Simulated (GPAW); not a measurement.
Selenium (P3_121, 3 atoms a cell), treated twice.

```xyz
3
Lattice="4.3662 0.0000 0.0000 -2.1831 3.7812 0.0000 0.0000 0.0000 4.9536" Properties=species:S:1:pos:R:3 pbc="T T T"
Se    0.9841    0.0000    1.6512
Se   -0.4921    0.8523    3.3024
Se    1.6910    2.9289    0.0000
```

The cell and positions come from the Crystallography Open Database and are kept as given unless a step says otherwise.

The first (GPAW, G0W0 on PBE, PAW, 3×3×4 mesh, 132 bands, screening to 80 eV, Godby-Needs plasmon pole) moved the gap on the mesh from 1.24 eV to 1.96 eV.

**Question.** What gap does the second give (GPAW, G0W0 with rALDA vertex on PBE, PAW, 3×3×4 mesh, 61 bands, screening to 48 eV, Godby-Needs plasmon pole)?

1.91 eV, that is −0.04 eV from the first. 

These stock PAW sets were not made for GW; the filled d or f shell of Se lies in the frozen core, which bears on start and correction.

In the G0W0 with rALDA vertex run levels were corrected at 2 k points alone, so a gap called «on the mesh» is the least over those, and an edge elsewhere would be missed.

Measured cost of this study's runs, whether or not they are used above (GPAW, PBE, Se, 3 atoms, k-mesh 3×3×4, cutoff 450 eV), all on 4 MPI ranks of Arm Neoverse V1, shared host:

| run | bands | screening cutoff | frequencies | wall time |
| --- | --- | --- | --- | --- |
| states at fixed density | 142 | – | – | 25 s |
| GW | 132 | 80 eV | plasmon pole | 3.5 min |
| GW | 61 | 48 eV | plasmon pole | 55 s |

Each time is that of one step. Some steps read the files of earlier runs, which need not all be listed here.

[Paths, hosts, dates, memory and timing lines, banners, echoed tables and standing remarks are left out of the program output.]

[Logs are printed without paths, hosts, clocks, repeated set-up lines and the standing remarks that a program may print on its own settings, such as how far it seeks lower states.]

[Runs of the session that timed out or met a known fault of the program may be left out.]

[Hosts, paths, dates, database ids (printed as entryN), source tags and the programs' standing remarks are cut or masked in the printed files.]
